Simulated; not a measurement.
# Bands by layer and vacuum level of trilayer T-CdI2, part 3 of 3

Wanted: the bands by layer, the work function or ionisation potential, and valence spectra of trilayer T-CdI2.

DFT, PBEsol, plane-wave PAW, default files, scalar-relativistic (the session's first sound run).

So far, gap on the k-mesh (eV): step 3 (relaxation) 2.39; step 4 (layer-resolved bands, DOS and potential) 2.39.

## Step 5: With spin–orbit coupling

This step: DFT, PBEsol, plane-wave PAW, default files, with spin-orbit coupling.

Spin–orbit coupling splits and shifts levels of heavy atoms, so the bands are solved again with spinors.

Input file input.yaml:

```yaml
crystal:
  lattice:
    - [4.2440000002, 0.0, 0.0]
    - [-2.1220000001, 3.6754118138, 0.0]
    - [0.0, 0.0, 32.1365256]
  atoms:
    - { symbol: I, position: [0.3333333333, 0.6666666667, 0.7526559194] }
    - { symbol: Cd, position: [0.0, 0.0, 0.7003761509] }
    - { symbol: I, position: [0.6666666667, 0.3333333333, 0.6483611294] }
    - { symbol: I, position: [0.3333333333, 0.6666666667, 0.5519090857] }
    - { symbol: Cd, position: [0.0, 0.0, 0.5] }
    - { symbol: I, position: [0.6666666667, 0.3333333333, 0.4480909143] }
    - { symbol: I, position: [0.3333333333, 0.6666666667, 0.3516388706] }
    - { symbol: Cd, position: [0.0, 0.0, 0.2996238491] }
    - { symbol: I, position: [0.6666666667, 0.3333333333, 0.2473440806] }
kpoints:
  mp_grid: { grid: [6, 6, 1] }
  band_path:
    path:
      - [0.3333333333333, 0.3333333333333, 0.0]
      - [0.0, 0.0, 0.0]
      - [0.5, 0.0, 0.0]
      - [0.3333333333333, 0.3333333333333, 0.0]
    npoints: 20
scf:
  occupations: { method: fermi_dirac, width: 0.02 }
  n_extra_bands: 34
hamiltonian:
  xc: pbesol
  pseudopotentials: { kind: paw_fr }
output:
  forces: true
  write_potential: true
  volumetric_format: []
  fatbands: true
magnetization:
  noncollinear: true
  spin_orbit: true
```

Started as:

```bash
$ dft run input.yaml --threads 4 --pin off --max-ram 12288MiB --backend cpu --events-out ev --progress --plain --runs-dir out
```

Numbers of over 12 decimals in the logs are rounded to 6 here.

Output:

```text
[...]
non-collinear run that drives no moment, with spin-orbit: no starting moment large enough to seed its density (crystal.atoms[].spin), no starting occupations that ask for one, no magnetisation constraint and no magnetic field, so the semilocal B_xc is pinned to zero
Crystal: 9 atoms, lattice volume = 501.280 Å³
Basis set: ecut = 420 eV, 9737 PW (Γ), exchange–correlation on 60×60×432 points (8 copies of the dense FFT grid, shifted against one another)
Bands: 196, of which v1, the nominal top of the filled ones, is band 162 counted from 1 (161 counted from 0)
Symmetry: 12 space group operations + 12 with time reversal
[...]
k-points: 7 of 36
Projection manifold: j_resolved (fully-relativistic pseudo-atomic orbitals)
[...]
SCF iter   1: F=—  HF=-69177.631235 eV  |F-HF|=—  |Δ(HF+E_count)|=         —  Δρ=1.55e-2  dr2=2.95e0  dr2_m=0.00e0 (ungated)  ethr=1.90e-3  |M|=0.00e0 ∫|m|=0.00e0 μB  |m|>n=0.0e0 m-floor=0.0e0 τ_xc=0.0e0  β_m=0.30  ⟨swp⟩=3.7  Hψ=4571  notcnv=0
[...]
spin=Noncollinear: Resta preconditioning applied to the charge; magnetization (m_x, m_y, m_z) channels mix plain (no charge-response kernel on spin).
SCF iter   2: F=—  HF=-69176.974918 eV  |F-HF|=—  |Δ(HF+E_count)|=   6.56e-1  Δρ=9.95e-3  dr2=1.01e0  dr2_m=0.00e0 (ungated)  ethr=1.82e-3  |M|=0.00e0 ∫|m|=0.00e0 μB  |m|>n=0.0e0 m-floor=0.0e0 τ_xc=0.0e0  β_m=0.51  ⟨swp⟩=3.1  Hψ=906  notcnv=0
[...]
SCF iter   9: F=-69176.673002 eV  HF=-69176.673002 eV  |F-HF|=1.12e-8  |Δ(HF+E_count)|=   1.28e-7  Δρ=1.61e-6  dr2=2.37e-8  dr2_m=0.00e0 (ungated)  ethr=6.17e-11  |M|=0.00e0 ∫|m|=0.00e0 μB  |m|>n=0.0e0 m-floor=0.0e0 τ_xc=0.0e0  ⟨swp⟩=18.9  Hψ=5832  notcnv=0
SCF 1 converged in 9 iterations: F = -69176.673002 eV  dr2 = 2.37e-8
[...]
WARN: The output density's exchange-correlation potential varies sharply where the density is thin. Do not read a vacuum level from v_tot or v_xc, or from such a field of the output density. On a cell that repeats whose density bears no net charge and no dipole along the vacuum's axis use v_es (v_loc + v_h of the components); under efield.dipole_correction with no amplitude use v_es + v_field, which holds any externa [...]
SCF converged after 9 iterations
Magnetization: |M| = 0.0000 μB,  M = (+0.0000, +0.0000, +0.0000) μB
Absolute magnetization: 0.0000 μB (∫|m|)
  site 0: m = (+0.0000, +0.0000, +0.0000) μB, |m| = 0.0000 μB  (R = 1.23 Å)
  site 1: m = (+0.0000, +0.0000, +0.0000) μB, |m| = 0.0000 μB  (R = 1.22 Å)
  site 2: m = (+0.0000, +0.0000, +0.0000) μB, |m| = 0.0000 μB  (R = 1.22 Å)
  site 3: m = (+0.0000, +0.0000, +0.0000) μB, |m| = 0.0000 μB  (R = 1.22 Å)
  site 4: m = (+0.0000, +0.0000, +0.0000) μB, |m| = 0.0000 μB  (R = 1.22 Å)
  site 5: m = (+0.0000, +0.0000, +0.0000) μB, |m| = 0.0000 μB  (R = 1.22 Å)
  site 6: m = (+0.0000, +0.0000, +0.0000) μB, |m| = 0.0000 μB  (R = 1.22 Å)
  site 7: m = (+0.0000, +0.0000, +0.0000) μB, |m| = 0.0000 μB  (R = 1.22 Å)
  site 8: m = (+0.0000, +0.0000, +0.0000) μB, |m| = 0.0000 μB  (R = 1.23 Å)
Free energy (F): -69176.673002 eV
[...]
Internal energy: -69176.673002 eV  (E = F + TS)
E sigma→0 (E₀):  -69176.673002 eV
Fermi energy:    3.050212 eV
[...]
--- Forces (eV/Å), atoms counted from 1 ---
  atom   1  I      0.00000000     0.00000000     0.08528861
  atom   2  Cd     0.00000000    -0.00000000     0.04632962
  atom   3  I     -0.00000000    -0.00000000     0.01955479
  atom   4  I     -0.00000000     0.00000000     0.00930633
  atom   5  Cd     0.00000000    -0.00000000     0.00000000
  atom   6  I      0.00000000    -0.00000000    -0.00930633
  atom   7  I      0.00000000     0.00000000    -0.01955479
  atom   8  Cd    -0.00000000     0.00000000    -0.04632962
  atom   9  I     -0.00000000    -0.00000000    -0.08528861
  max |Σ_I F_I| component: 2.78e-17 eV/Å
--- Band table (eV; the first three rows and the last of 7) ---
  k-point 0: bands = [... 158 lower, 1.9362, 1.9362, 1.9960, 1.9960, 4.2592, 4.2592, 4.7136, 4.7136, ... 30 higher]
  k-point 1: bands = [... 158 lower, 1.7556, 1.7556, 1.9818, 1.9818, 4.9219, 4.9219, 5.0605, 5.0605, ... 30 higher]
  k-point 2: bands = [... 158 lower, 1.6907, 1.6907, 1.8620, 1.8620, 4.2821, 4.2821, 4.5695, 4.5695, ... 30 higher]
  k-point 6: bands = [... 158 lower, 1.3739, 1.3739, 1.6063, 1.6063, 4.4013, 4.4013, 4.8060, 4.8060, ... 30 higher]
```

Elapsed: 9 min, on 4 threads of Intel Xeon Platinum 8259CL at 2.50GHz (Skylake/Cascade Lake), shared host; peak memory 8.1 GiB.

This step gave:

- free energy: -69176.6730 eV
- Fermi energy: 3.050 eV
- gap on the k-mesh: 2.105 eV
- gap on the path: 2.094 eV
- least direct gap on the path: 2.263 eV
- valence top on path: 0 eV
- ionisation potential, upper face: 5.950 eV
- upper vacuum level less the lowest empty level (Kohn–Sham affinity): 3.845 eV
- ionisation potential, lower face: 5.950 eV

Electronic bands along the path, in eV, zero at the valence-band maximum; v1 is the highest filled band, c1 the lowest empty one:

```csv
point,v4,v3,v2,v1,c1,c2,c3,c4
K,-0.62,-0.62,-0.39,-0.39,2.40,2.40,2.81,2.81
halfway,-0.31,-0.31,-0.21,-0.21,2.97,2.97,3.03,3.03
Γ,-0.06,-0.06,0.00,0.00,2.26,2.26,2.72,2.72
halfway,-0.27,-0.27,-0.04,-0.04,2.61,2.61,2.91,2.91
M,-0.36,-0.36,-0.30,-0.30,2.10,2.10,2.15,2.15
halfway,-0.55,-0.55,-0.39,-0.39,2.49,2.49,2.61,2.61
K,-0.62,-0.62,-0.39,-0.39,2.40,2.40,2.81,2.81
```

The two runs compared:

```csv
quantity,this run,base run,difference
"ionisation potential, upper face (eV)",5.9502,6.2149,-0.265
upper vacuum level less the lowest empty level (Kohn–Sham affinity) (eV),3.8453,3.8869,-0.0416
gap on the path (eV),2.0941,2.3280,-0.234
gap on the k-mesh (eV),2.1049,2.3913,-0.286
```

One result that differs is the gap on the k-mesh, 2.10 eV against 2.39 eV.

## Step 6: Summary of results

```yaml
ionisation_potential: 6.21 eV
electron_affinity_kohn_sham: 3.89 eV
cd_4d_centre_of_the_filled_part_above_minus_10_ev_from_the_plotted_curve_middle: -7.31 eV
```

In words: The valence top of trilayer T-CdI2 lies 6.21 eV below the vacuum and the lowest empty level 3.89 eV without spin–orbit coupling (5.95 and 3.85 eV with it). The gap on the path is indirect, from a point between K and Γ to a point between Γ and M; with spin–orbit coupling it is indirect, from Γ to a point between Γ and M, 2.09 eV. At 21.2 eV the valence spectrum has its highest listed peaks within 10.1 eV at 0.6 eV (I 5p), 1.6 eV (I 5p), 3.8 eV (I 5p) and 7.4 eV (Cd 4d). At 1486.7 eV the valence spectrum has its highest listed peak within 13 eV at 7.4 eV (Cd 4d). The shell named is the one with most of the intensity, cross sections included, not always the one with most states there. In the main run, from 1486.7 eV towards hard X-rays the I 5s share grows by 20 points, as its cross section falls more slowly with photon energy than those of the shells it gains on. With spin-orbit coupling on, the ionisation potential moves from 6.21 to 5.95 eV. Where the k-mesh misses a band edge that the path finds, ionisation potential and affinity are moved to the path's edges (step: bands). Semilocal functionals put filled localised shells such as Cd 4d too near the top of the filled states. The affinity uses the Kohn–Sham gap, which is too small, so the true affinity is lower and the true ionisation potential usually higher.

[Logs are printed without paths, hosts, clocks, repeated set-up lines and the standing remarks that a program may print on its own settings, such as how far it seeks lower states.]

[Hosts, paths, dates, database ids (printed as entryN), source tags and the programs' standing remarks are cut or masked in the printed files.]

[Maps of the electrostatic potential energy from the program leave out the sawtooth potential of an applied field or a dipole correction, so their vacuum need not be flat; work functions include it.]
